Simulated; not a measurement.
**Predicting a coupling of CrSe2 from a short series in isotropic strain**

One exchange coupling of CrSe2 was computed for several values of isotropic strain. Fit a simple law to all rows but one, and predict the row left out.

Calculated with an electronic-structure code; PBEsol with U = 3.5 eV on Cr d; plane-wave spin-polarised DFT, collinear, PAW, exchange couplings from one run's states; PAW set soft_1.

## Step 1: The structure

It takes space group P-3m1 (No. 164, trigonal). Conventional cell: a = 3.528 Å, b = 3.528 Å, c = 5.773 Å, α = 90.00°, β = 90.00°, γ = 120.00°. Nearest to Cr lie 6 Se at 2.49 Å. Nearest to Se lie 3 Cr at 2.49 Å. Farther neighbours and most contacts between anions are not listed.

## Step 2: The reference run

Contents of input.yaml:

```yaml
crystal:
  lattice:
    - [3.5280658036, 0.0, 0.0]
    - [-1.7640329018, 3.0553946121, 0.0]
    - [0.0, 0.0, 5.7730268628]
  atoms:
    - { symbol: Cr, position: [0.0, 0.0, 0.0], spin: 3.0 }
    - { symbol: Se, position: [0.66666667, 0.33333333, 0.75285101] }
    - { symbol: Se, position: [0.33333333, 0.66666667, 0.24714899] }
magnetization:
  spin_polarized: true
kpoints:
  mp_grid: { grid: [10, 10, 6] }
  band_path:
    path:
      - [0.0, 0.0, 0.0]
      - [0.5, 0.0, 0.0]
      - [0.3333333333, 0.3333333333, 0.0]
      - [0.0, 0.0, 0.0]
      - [0.0, 0.0, 0.5]
      - [0.5, 0.0, 0.5]
      - [0.3333333333, 0.3333333333, 0.5]
    npoints: 11
hamiltonian:
  xc: pbesol
  hubbard:
    sites: [{ species: Cr, l: d, u_eff: 3.5, starting_ns: occupation_matrices }]
    projectors: ortho-atomic
  pseudopotentials: { kind: paw, paw: { folder: soft_1 }, xc_functional: pbe }
scf:
  occupations: { method: fermi_dirac, width: 0.05 }
  lower_state_search: "off"
output:
  write_bands: true
  eigenstates:
    nscf_kmesh: { grid: [10, 10, 6] }
    top_band: c46
    exchange_couplings: { magnetic: [{ species: Cr }] }
checkpoint:
  read: ground.run
```

Command:

```sh
$ dft run input.yaml --threads 4 --pin off --max-ram 8192MiB --backend cpu --events-out ev --progress --plain --runs-dir out
```

Numbers of over 12 decimals in the logs are rounded to 6 here.

Output:

```text
hamiltonian.hubbard.sites[].starting_ns: atoms 0 take their starting occupation matrices from occupation_matrices, whose run converged
Engine: dft, aarch64-unknown-linux-gnu
Pseudopotentials: kind: paw
Pseudopotential: Cr, paw, valence charge 14, recommended cutoff 420 eV (normal), soft_1/Cr.paw
Pseudopotential: Se, paw, valence charge 16, recommended cutoff 420 eV (normal), soft_1/Se.paw
[...]
k-point 0 ↑: bands = [... 19 lower, 6.9261, 6.9261, 7.3565, 10.0176, 10.0176, 10.1361, 11.8834, 11.8834, ... 3 higher]
  k-point 1 ↑: bands = [... 19 lower, 6.9244, 6.9244, 7.3361, 9.6551, 9.9578, 9.9578, 11.9684, 11.9684, ... 3 higher]
  k-point 2 ↑: bands = [... 19 lower, 6.9211, 6.9211, 7.2532, 8.7783, 9.8490, 9.8490, 12.1301, 12.1301, ... 3 higher]
  k-point 71 ↓: bands = [... 19 lower, 6.2382, 7.8918, 7.9073, 12.7749, 12.9251, 13.1375, 13.3587, 13.6672, ... 3 higher]
Occupation matrices written to <dir>
[key lines of the parts left out:]
SCF converged after 2 iterations
Magnetization: 2.5362 μB (24.2681 up, 21.7319 down)
Free energy (F): -14196.479565 eV
Fermi energy:    8.924653 eV
```

Elapsed: 2.4 min, on 4 threads of Arm Neoverse V2, shared host; peak memory 1.7 GiB.

The state is ferromagnetic, the couplings are taken by the formula for constrained moments, and E = −Σ J_ij e_i·e_j over ordered pairs of unit vectors. The series follows the Cr–Cr pairs at 3.53 Å that are the strongest in this run. The other runs scale the cell and the atoms with it by 1 + ε, without relaxing, and converge the same order anew.

## Step 3: The series

| strain ε (%) | J (meV) | mean-field temperature (K) | largest moment (μB) | cheapest rotation on the mesh | gap |
| --- | --- | --- | --- | --- | --- |
| -4 | 6.252 | 556 | 2.71 | not negative | none |
| -2 | 7.502 | 539 | 2.84 | not negative | none |
| -1 | 8.123 | 531 | 2.90 | not negative | none |
| 0 | 8.749 | 526 | 2.96 | not negative | none |
| +1 | ? | ? | ? | ? | ? |
| +2 | 9.987 | 568 | 3.09 | negative | none |
| +4 | 11.2 | 636 | 3.21 | negative | none |

The cheapest rotation is the lowest energy of a small turn of the moments; a negative one marks a state that is not the lowest by its couplings. Wanted: J at strain ε = +1 %.

## Step 4: The fit

J is a net of several terms, and no law is assured; as a first guess try a power of the distance, |J| ∝ d^(−n), a straight line of ln|J| against ln(1 + ε): ln|J| = a + b ln(1 + ε), with n = −b.

| x = ln(1 + ε) | y = ln\|J\| | x − x̄ | y − ȳ | fit |
| --- | --- | --- | --- | --- |
| -0.04082 | 1.833 | -0.0388 | -0.305 | 1.858 |
| -0.02020 | 2.015 | -0.0182 | -0.123 | 2.007 |
| -0.01005 | 2.095 | -0.00804 | -0.0435 | 2.080 |
| 0 | 2.169 | 0.00201 | 0.0308 | 2.153 |
| 0.01980 | 2.301 | 0.0218 | 0.163 | 2.296 |
| 0.03922 | 2.416 | 0.0412 | 0.278 | 2.436 |

With x̄ = -0.002009 and ȳ = 2.138, least squares gives b = Σ(x − x̄)(y − ȳ)/Σ(x − x̄)² = 7.229 and a = ȳ − b x̄ = 2.153. At x = 0.009950 the line gives y = 2.225, so J = 9.25 meV.

## Step 5: What came out

| Quantity | Value |
| --- | --- |
| J predicted by the fit | 9.25 meV |
| J of the withheld run | 9.37 meV |
| mean-field temperature of the withheld run | 536 K |
| largest moment of the withheld run | 3.03 μB |
| its cheapest rotation and gap | negative, none |

In words: The fit predicts 9.25 meV, and the withheld run gave 9.37 meV: a miss of 1.3 %. The line holds the rows used within 3 % of J. The mean exponent is n = -7.2; between neighbouring rows it runs from -8.8 to -5.9. This coupling grows as the lattice expands, against what falling overlap alone would give. In 3 of the 7 runs the program gave no Tyablikov temperature (state not lowest). Where the cheapest rotation is negative the state is not the lowest by its own couplings, or nearly so, and the mean-field temperature can be that of another order; the fit is made on J alone.

**Limits.** Computed site moments are counted inside spheres whose size follows the cell. Atoms were strained with the cell and not relaxed. Temperatures are mean-field values for classical spins, which lie above the model's own transition. Against total energies, these couplings put the other orders at 5.4 meV («antiferro q=(0,0,1/2) +−», self-consistent 9.1), 81 meV («antiferro q=(0,1/2,0) +−», self-consistent 88) and 90 meV («antiferro q=(0,1/2,1/2) +−», self-consistent 90) a magnetic atom above «ferro +» (free energies at a smearing of 0.05 eV; pairs out to 11.0 Å, the last 1 Å of which moves the sums by up to 0.16 meV; q in fractions of the reciprocal vectors of the smallest cell). The cell is a computed entry of a database, at its computed volume; whether it is the phase that this substance takes at low temperature was not checked, so the results belong to this structure alone. The program's own search for lower states was off in the run that this rests on. This state has no gap, for one spin at least. Whether the real crystal is a metal was not checked: correlation or a distortion that this level or cell lacks can open a gap in such compounds, and a U can create order in a metal.

[Logs and program files are shortened in this print: banners, set-up blocks, solver, clock and traceback lines can be left out without a mark of their own.]

[Logs are printed without paths, hosts, clocks, repeated set-up lines and the standing remarks that a program may print on its own settings, such as how far it seeks lower states.]

[Hosts, paths, dates, database ids (printed as entryN), source tags and the programs' standing remarks are cut or masked in the printed files.]

[Where a cell is said to come from a database of computed structures, the database is the Materials Project.]
